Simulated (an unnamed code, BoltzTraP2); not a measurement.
# Bi2Te3 (Tellurobismuthite): band edges, effective masses and transport

How do electrons and holes move in Bi2Te3 (Tellurobismuthite)? Find the band edges, their curvature and the transport coefficients against doping.

Main program and level: unnamed code; DFT PBEsol, scalar-relativistic, plane waves, PAW.

Experimental background.

For Bi2Te3, rhombohedral (individual Bi2Te3, 300 K), “Metavalently bonded tellurides: the essence of improved thermoelectric performance in elemental Te” (2024, pmc:11014947) gives, by FTIR optical absorption: band gap (indirect optical gap from Tauc plot) 0.14 eV [Tauc-plot optical gap of a polycrystalline sample; carrier density not given …].

Report form: the programs' logs are mostly left out.

## (1) Set-up

Symmetry: R-3m, No. 166, trigonal system. Conventional cell: a = 4.386 Å, b = 4.386 Å, c = 30.497 Å, α = 90.00°, β = 90.00°, γ = 120.00°. Nearest to Bi lie 6 Te at 3.07 to 3.25 Å. Nearest to Te lie 6 Bi at 3.25 Å. Nearest to Te lie 3 Bi at 3.07 Å. Farther neighbours and most contacts between anions are not listed.

## (2) A first look on a coarse mesh

A coarse mesh with broad smearing shows cheaply whether there is a gap and how far the cell is from rest. The later settings follow from it.

input.yaml

```yaml
crystal:
  lattice:
    - [2.193, 1.266129, 10.165667]
    - [-2.193, 1.266129, 10.165667]
    - [0.0, -2.532258, 10.165667]
  atoms:
    - { symbol: Bi, position: [0.4, 0.4, 0.4] }
    - { symbol: Bi, position: [0.6, 0.6, 0.6] }
    - { symbol: Te, position: [1.0, 0.0, 0.0] }
    - { symbol: Te, position: [0.2095, 0.2095, 0.2095] }
    - { symbol: Te, position: [0.7905, 0.7905, 0.7905] }
kpoints:
  mp_grid: { grid: [6, 6, 6] }
hamiltonian:
  xc: pbesol
scf:
  occupations: { method: gaussian, width: 0.05 }
output:
  forces: true
  stress: true
  eigenvalues: true
```

Command:

```console
$ dft run input.yaml --threads 4 --pin off --max-ram 16384MiB --backend cpu --events-out ev --progress --plain --runs-dir out
```

Elapsed: 3.6 s, on 4 threads of Arm Neoverse V2, shared host; peak memory 0.6 GiB; 13 s of CPU time.

Numbers from this step:

| Property | Result |
| --- | --- |
| free energy | -45189.6531 eV |
| pressure | -0.6012 GPa |
| energy per atom | -9037.9306 eV |
| volume per atom | 33.87 Å³ |
| VBM k | 0, 0, 0 |
| CBM k | 0, 0, 0 |
| gap on the ground-state mesh | 0.2390 eV |
| direct gap on the ground-state mesh | 0.2390 eV |

Force by atom:

```csv
atom,x (eV/Å),y (eV/Å),z (eV/Å),size
Bi1,0.000,0.000,0.035,0.035
Bi2,0.000,0.000,-0.035,0.035
Te3,0.000,0.000,0.000,0.000
Te4,0.000,0.000,0.110,0.110
Te5,0.000,0.000,-0.110,0.110
```

The cell starts near rest (-0.6 GPa), and the mesh shows a gap of 0.24 eV.

## (3) The cell as tabulated

The cell keeps its given size, so that the results do not carry the functional's error in volume. The ions relax in it.

input.yaml, the sections that differ from step 2:

```yaml
kpoints:
  mp_grid: { grid: [9, 9, 9] }
scf:
  occupations: { method: gaussian, width: 0.01 }
output:
  forces: true
  stress: true
  eigenvalues: true
  populations: true
  write_density: true
  write_potential: true
  elf: true
  volumetric_format: npy
relax:
  adjacent_minimum: "off"
  f_tol: 0.001
  max_steps: 60
# crystal, hamiltonian: as in step 2
```

The job ended after 50 s (4 threads; peak memory 0.85 GiB).

The steps of the relaxation:

```csv
step,energy less that of the first step (eV),largest force component (eV/Å)
1,0.0000,0.1223
2,-0.0030,0.0581
3,-0.0034,0.0026
4,-0.0034,0.0026
5,-0.0034,0.0000
```

The run keeps the 12 symmetry operations that it works with, so distortions that break them were not tested.

The atoms that moved most (Å):

```csv
atom,dx,dy,dz,length
Te5,0.000,0.000,-0.033,0.033
Te4,0.000,0.000,0.033,0.033
Bi1,0.000,0.000,-0.012,0.012
Bi2,0.000,0.000,0.012,0.012
```

Numbers from this step:

* free energy: -45189.6571 eV
* pressure: -0.2650 GPa
* energy per atom: -9037.9314 eV
* gap on the ground-state mesh: 0.2376 eV
* direct gap on the ground-state mesh: 0.2376 eV

Electrostatic potential energy in the ac plane of the conventional cell at fractional y = 0.333, with atoms of Bi and Te within 0.2 Å of it. With pseudopotentials it is smooth inside the atoms' cores, unlike the true potential.

Ten even steps from '0' (-29 eV) to '9' (13 eV), each cell a mean:
```
99999988767789
99999850000047
98889987666789
99999999999999
99999999999999
99999986545688
99999851000047
99899998878899
98889999999999
88888999999999
99999866787668
99999976777679
99999999999999
98889999999999
88888999999999
99999866777668
99999976777678
88888999999999
98889999999999
99999999999999
99999976777668
99999876777668
88888999999999
98889999999999
```
Columns run along a (4.4 Å; values clipped at the 3rd and 97th percentile), rows up along c (30.5 Å), edges of the conventional cell, whose origin can differ from the input's. Atoms in or near the plane, at fractional coordinates: Bi at (0.67, 0.73), Bi at (0.67, 0.93), Te at (0.67, 0.33), Te at (0.67, 0.54), Te at (0.67, 0.12).

ELF in the ac plane of the conventional cell at fractional y = 0.333, with atoms of Bi and Te within 0.2 Å of it. It is the smooth field of the valence electrons, not physical close to the nuclei.

Values, 24 rows by 14 columns, each cell a mean:
```
0.42 0.48 0.51 0.49 0.43 0.34 0.28 0.28 0.30 0.31 0.30 0.29 0.29 0.33
0.24 0.18 0.17 0.18 0.23 0.33 0.41 0.38 0.23 0.20 0.22 0.36 0.42 0.35
0.50 0.55 0.55 0.54 0.51 0.43 0.34 0.29 0.28 0.28 0.28 0.28 0.31 0.40
0.35 0.41 0.42 0.41 0.36 0.28 0.17 0.08 0.04 0.03 0.04 0.07 0.14 0.25
0.41 0.46 0.48 0.47 0.43 0.33 0.19 0.09 0.05 0.05 0.05 0.09 0.18 0.30
0.46 0.50 0.51 0.51 0.48 0.41 0.34 0.32 0.31 0.30 0.31 0.32 0.34 0.39
0.23 0.17 0.16 0.17 0.22 0.32 0.41 0.39 0.25 0.22 0.23 0.36 0.42 0.34
0.47 0.54 0.56 0.54 0.48 0.38 0.28 0.25 0.25 0.26 0.25 0.24 0.26 0.35
0.42 0.48 0.49 0.48 0.43 0.33 0.20 0.09 0.04 0.03 0.04 0.07 0.16 0.30
0.28 0.31 0.32 0.31 0.28 0.25 0.25 0.27 0.29 0.30 0.30 0.28 0.26 0.25
0.43 0.24 0.17 0.22 0.39 0.55 0.56 0.43 0.26 0.20 0.24 0.39 0.54 0.57
0.28 0.13 0.09 0.12 0.25 0.44 0.54 0.53 0.45 0.41 0.44 0.52 0.54 0.47
0.43 0.53 0.56 0.53 0.44 0.31 0.19 0.14 0.16 0.18 0.17 0.14 0.16 0.27
0.48 0.54 0.56 0.54 0.49 0.38 0.23 0.10 0.04 0.03 0.04 0.08 0.19 0.34
0.27 0.32 0.33 0.32 0.28 0.23 0.21 0.24 0.27 0.29 0.28 0.25 0.21 0.22
0.38 0.19 0.13 0.17 0.34 0.53 0.56 0.46 0.31 0.26 0.29 0.43 0.55 0.55
0.34 0.20 0.15 0.18 0.31 0.48 0.55 0.49 0.38 0.33 0.36 0.47 0.54 0.51
0.28 0.34 0.35 0.34 0.29 0.23 0.18 0.18 0.20 0.21 0.20 0.18 0.17 0.21
0.50 0.57 0.59 0.58 0.53 0.41 0.23 0.09 0.04 0.03 0.04 0.09 0.21 0.37
0.36 0.46 0.50 0.48 0.39 0.27 0.19 0.20 0.24 0.26 0.25 0.21 0.19 0.25
0.33 0.14 0.07 0.12 0.29 0.49 0.57 0.51 0.38 0.32 0.36 0.48 0.56 0.53
0.40 0.25 0.19 0.23 0.37 0.52 0.55 0.46 0.32 0.27 0.30 0.43 0.54 0.54
0.27 0.31 0.33 0.32 0.28 0.23 0.20 0.21 0.23 0.24 0.23 0.21 0.20 0.22
0.46 0.51 0.53 0.53 0.48 0.37 0.21 0.09 0.05 0.04 0.05 0.09 0.19 0.34
```
Columns run along a (4.4 Å), rows up along c (30.5 Å), edges of the conventional cell, whose origin can differ from the input's. Atoms in or near the plane, at fractional coordinates: Bi at (0.67, 0.73), Bi at (0.67, 0.93), Te at (0.67, 0.33), Te at (0.67, 0.54), Te at (0.67, 0.12).

Valence density in the ac plane of the conventional cell at fractional y = 0.333, with atoms of Bi and Te within 0.2 Å of it. It is the smooth field of the valence electrons, not physical close to the nuclei.

Values in units of 1e0 e/Å³, 24 rows by 14 columns, each cell a mean:
```
0.1 0.2 0.2 0.2 0.1 0.1 0.2 0.3 0.4 0.6 0.5 0.3 0.2 0.1
0.1 0.1 0.1 0.1 0.1 0.2 0.6 2.3 4.8 6.1 5.2 2.8 0.9 0.3
0.2 0.2 0.2 0.2 0.2 0.2 0.2 0.3 0.5 0.7 0.6 0.3 0.2 0.2
0.1 0.1 0.2 0.1 0.1 0.1 0.1 0.0 0.0 0.0 0.0 0.0 0.0 0.1
0.1 0.2 0.2 0.2 0.1 0.1 0.1 0.0 0.0 0.0 0.0 0.0 0.1 0.1
0.2 0.2 0.2 0.2 0.2 0.2 0.2 0.5 1.0 1.3 1.1 0.6 0.3 0.2
0.1 0.1 0.1 0.1 0.1 0.2 0.6 2.2 4.6 5.8 4.9 2.7 0.8 0.3
0.2 0.2 0.2 0.2 0.2 0.1 0.1 0.2 0.2 0.3 0.2 0.2 0.1 0.1
0.2 0.2 0.2 0.2 0.2 0.1 0.1 0.0 0.0 0.0 0.0 0.0 0.1 0.1
0.2 0.2 0.2 0.2 0.2 0.1 0.1 0.1 0.1 0.1 0.1 0.1 0.1 0.1
0.2 0.1 0.1 0.1 0.1 0.2 0.5 1.6 5.0 7.5 5.7 2.1 0.6 0.3
0.1 0.1 0.0 0.0 0.1 0.2 0.3 0.9 2.6 3.9 2.9 1.2 0.4 0.2
0.1 0.2 0.2 0.2 0.1 0.1 0.1 0.1 0.1 0.1 0.1 0.1 0.1 0.1
0.2 0.3 0.3 0.3 0.2 0.1 0.1 0.0 0.0 0.0 0.0 0.0 0.1 0.1
0.2 0.2 0.2 0.2 0.2 0.1 0.1 0.1 0.1 0.1 0.1 0.1 0.1 0.1
0.1 0.1 0.1 0.1 0.1 0.2 0.4 1.4 4.5 6.8 5.1 1.9 0.5 0.3
0.1 0.1 0.1 0.1 0.1 0.2 0.4 1.0 3.1 4.7 3.5 1.4 0.4 0.2
0.2 0.2 0.2 0.2 0.2 0.1 0.1 0.1 0.1 0.1 0.1 0.1 0.1 0.1
0.2 0.3 0.3 0.3 0.2 0.1 0.1 0.0 0.0 0.0 0.0 0.0 0.1 0.1
0.1 0.1 0.2 0.1 0.1 0.1 0.1 0.1 0.1 0.1 0.1 0.1 0.1 0.1
0.1 0.1 0.0 0.0 0.1 0.2 0.4 1.3 3.9 5.9 4.5 1.7 0.5 0.2
0.2 0.1 0.1 0.1 0.1 0.2 0.4 1.2 3.7 5.5 4.2 1.6 0.5 0.3
0.2 0.2 0.2 0.2 0.2 0.1 0.1 0.1 0.1 0.1 0.1 0.1 0.1 0.1
0.2 0.2 0.3 0.2 0.2 0.1 0.1 0.0 0.0 0.0 0.0 0.0 0.1 0.1
```
Columns run along a (4.4 Å), rows up along c (30.5 Å), edges of the conventional cell, whose origin can differ from the input's. Atoms in or near the plane, at fractional coordinates: Bi at (0.67, 0.73), Bi at (0.67, 0.93), Te at (0.67, 0.33), Te at (0.67, 0.54), Te at (0.67, 0.12).

## (4) Bands over the whole zone

Transport needs the bands over the whole zone. They are solved at fixed density on 18×18×18 points, with empty bands.

input.yaml

```yaml
crystal:
  lattice:
    - [2.1929998785, 1.2661290702, 10.165667]
    - [-2.1929998785, 1.2661290702, 10.165667]
    - [0.0, -2.5322581403, 10.165667]
  atoms:
    - { symbol: Bi, position: [0.3996050161, 0.3996050161, 0.3996050161] }
    - { symbol: Bi, position: [0.6003949839, 0.6003949839, 0.6003949839] }
    - { symbol: Te, position: [1.0, 0.0, 0.0] }
    - { symbol: Te, position: [0.2105675297, 0.2105675297, 0.2105675297] }
    - { symbol: Te, position: [0.7894324703, 0.7894324703, 0.7894324703] }
kpoints:
  mp_grid: { grid: [9, 9, 9] }
  band_path:
    path:
      - [[0.0, 0.0, 0.0], [0.5, 0.5, 0.5], [0.82299161, 0.17700839, 0.5]]
      - [[0.5, -0.17700839, 0.17700839], [0.5, 0.0, 0.0], [0.0, 0.0, 0.0], [0.3385042, -0.3385042, 0.0]]
      - [[0.6614958, 0.0, 0.3385042], [0.5, 0.0, 0.5], [0.0, 0.0, 0.0]]
    npoints: 8
hamiltonian:
  xc: pbesol
scf:
  occupations: { method: gaussian, width: 0.01 }
  n_extra_bands: 11
output:
  eigenvalues: true
  boltztrap: { nscf_kmesh: [18, 18, 18] }
checkpoint:
  read: start.run
  write: ck
  compress: false
  write_wavefunctions: false
  write_every: 100000
```

It took 65 s on 4 threads; peak memory 2.1 GiB; 4.3 min of CPU time.

Electronic bands along the path, in eV, zero at the Fermi level of the run; v1 is the highest filled band, c1 the lowest empty one:

```csv
point,v4,v3,v2,v1,c1,c2,c3,c4
Γ,-1.80,-0.98,-0.98,-0.12,0.12,0.56,0.56,1.80
halfway,-1.67,-1.10,-1.10,-0.38,0.42,0.75,0.75,1.70
T,-1.54,-1.24,-1.24,-0.54,0.65,1.02,1.02,1.57
halfway,-1.75,-1.63,-1.30,-1.28,1.44,1.92,1.98,2.10
H2,-2.69,-2.01,-1.07,-0.86,1.13,1.40,2.43,3.19
jump to H0,-2.69,-2.01,-1.07,-0.86,1.13,1.40,2.43,3.19
halfway,-2.45,-2.27,-1.88,-1.62,2.06,2.07,2.64,2.76
L,-3.00,-2.46,-1.03,-0.63,0.45,1.02,2.65,2.66
halfway,-2.12,-1.07,-0.98,-0.71,0.89,1.34,1.39,2.39
Γ,-1.80,-0.98,-0.98,-0.12,0.12,0.56,0.56,1.80
halfway,-2.56,-0.96,-0.93,-0.55,0.74,1.29,1.34,2.65
S0,-3.09,-1.72,-1.44,-0.75,1.02,1.94,1.98,3.56
jump to S2,-3.09,-1.72,-1.44,-0.75,1.02,1.94,1.98,3.56
halfway,-3.19,-1.06,-0.72,-0.68,0.82,0.83,1.19,3.11
F,-2.08,-1.94,-1.61,-1.06,0.81,1.34,1.96,2.56
halfway,-1.92,-1.48,-1.35,-1.33,1.40,1.64,1.90,2.32
Γ,-1.80,-0.98,-0.98,-0.12,0.12,0.56,0.56,1.80
```

The path shows a direct gap of 0.24 eV (valence top at Γ, conduction bottom at Γ).

## (5) Locating the extrema

An extremum need not lie on a mesh point. Small steps around each candidate give slope and curvature, and a Newton step moves towards the true extremum.

input.yaml, the sections that differ from step 4:

```yaml
kpoints:
  mp_grid: { grid: [9, 9, 9] }
output:
  eigenvalues: true
  eigenstates:
    kpoints:
      - [0.333333333, 0.444444444, 0.444444444]
      - [0.349494754, 0.428283024, 0.444444444]
      - [0.342664134, 0.453775245, 0.425782844]
      - [0.408249716, 0.519360827, 0.519360827]
      - [0.351359056, 0.439614467, 0.4312487]
      - [0.338163311, 0.426418722, 0.457640189]
      - [0.397735065, 0.485990477, 0.497418327]
      - [0.291787301, 0.380042712, 0.391470562]
      [... 30 more points cut here ...]
# crystal, hamiltonian, scf, checkpoint: as in step 4
```

It took 13 s on 4 threads; peak memory 0.81 GiB; 52 s of CPU time.

## (6) Locating the extrema

input.yaml, the sections that differ from step 5:

```yaml
output:
  eigenvalues: true
  eigenstates:
    kpoints:
      - [0.300736512, 0.402355128, 0.402355128]
      - [0.306123653, 0.396967987, 0.402355128]
      - [0.303846779, 0.405465394, 0.396134594]
      - [0.32570864, 0.427327255, 0.427327255]
      - [0.306745087, 0.400745135, 0.397956546]
      - [0.302346505, 0.396346554, 0.406753709]
      - [0.322203756, 0.416203805, 0.420013088]
      - [0.286887835, 0.380887884, 0.384697167]
      [... 30 more points cut here ...]
# crystal, kpoints, hamiltonian, scf, checkpoint: as in step 5
```

It took 13 s on 4 threads; peak memory 0.81 GiB; 51 s of CPU time.

## (7) Curvature at the band edges

The curvature is taken from levels at small steps around each extremum, in 13 directions and at two step lengths.

input.yaml, the sections that differ from step 6:

```yaml
output:
  eigenvalues: true
  eigenstates:
    kpoints:
      - [0.0, 0.0, 0.0]
      - [0.002792214, -0.002792214, 0.0]
      - [0.001612086, 0.001612086, -0.003224171]
      - [0.012943329, 0.012943329, 0.012943329]
      - [0.00311431, -0.000834477, -0.002279833]
      - [0.000834477, -0.00311431, 0.002279833]
      - [0.011126709, 0.007177922, 0.009152316]
      - [-0.007177922, -0.011126709, -0.009152316]
      [... 257 more points cut here ...]
# crystal, kpoints, hamiltonian, scf, checkpoint: as in step 6
```

The job ended after 35 s (4 threads; peak memory 1.2 GiB).

Numbers from this step:

| Item | Value |
| --- | --- |
| gap | 0.2376 eV |
| least direct gap at the extrema | 0.2376 eV |

Principal masses from central differences at 0.008 and 0.03 1/Å; none where several bands meet, where no mass tensor could be fitted or where the gap at the point is too small for a parabola. Band extrema:

```csv
band,point,k1,k2,k3,valleys in the zone,degeneracy,E - E_VBM (eV),direct gap there (eV),m1 (m_e),m2 (m_e),m3 (m_e),DOS mass of one valley (m_e),conductivity mass (m_e),non-parabolicity (1/eV)
conduction,Γ,0,0,0,1,1,0.2376,0.2376,0.0696,0.0696,0.129,0.0855,0.0822,3.4
conduction,"(0.3,0.4,0.4)",0.2983,0.3995,0.3995,6,1,0.4754,0.6119,0.0639,0.0909,0.298,0.12,0.1,3.5
conduction,L,0,0,-0.5,3,1,0.5731,1.087,0.0646,0.107,1.91,0.236,0.118,1.4
valence,Γ,0,0,0,1,1,0,0.2376,0.0618,0.0618,0.138,0.0808,0.0758,3.4
valence,"(0.32,0.4,0.4)",0.3162,0.3974,0.3974,6,1,-0.1032,0.6083,0.0946,0.116,0.24,0.138,0.129,2.2
```

Cartesian directions of the cell. Directional masses, by row:

```csv
band,point,branch from the edge,offset from the edge (eV),m along 100 (m_e),m along 010 (m_e),m along 001 (m_e),m along 110 (m_e),m along 101 (m_e),m along 011 (m_e),m along 111 (m_e)
conduction,Γ,1,0,0.0695,0.0694,0.128,0.0695,0.0906,0.091,0.082
conduction,"(0.3,0.4,0.4)",1,0,0.0989,0.0724,0.164,0.114,0.0888,0.0853,0.089
conduction,L,1,0,0.0645,1.44,0.109,0.123,0.0813,0.272,0.131
valence,Γ,1,0,0.0617,0.0617,0.137,0.0617,0.0856,0.0859,0.0756
valence,"(0.32,0.4,0.4)",1,0,0.113,0.1,0.224,0.118,0.131,0.129,0.123
```

The refined gap is 0.238 eV, within a few meV of the value on the ground-state mesh. Spin–orbit coupling is left out, and with these heavy atoms it can move the edges and change the masses.

[end of part 1 of 2]

[Launcher and loader lines and one remark on files are left out of these logs.]

[Logs are printed without paths, hosts, clocks, repeated set-up lines and the standing remarks that a program may print on its own settings, such as how far it seeks lower states.]

[Hosts, paths, dates, database ids (printed as entryN), source tags and the programs' standing remarks are cut or masked in the printed files.]
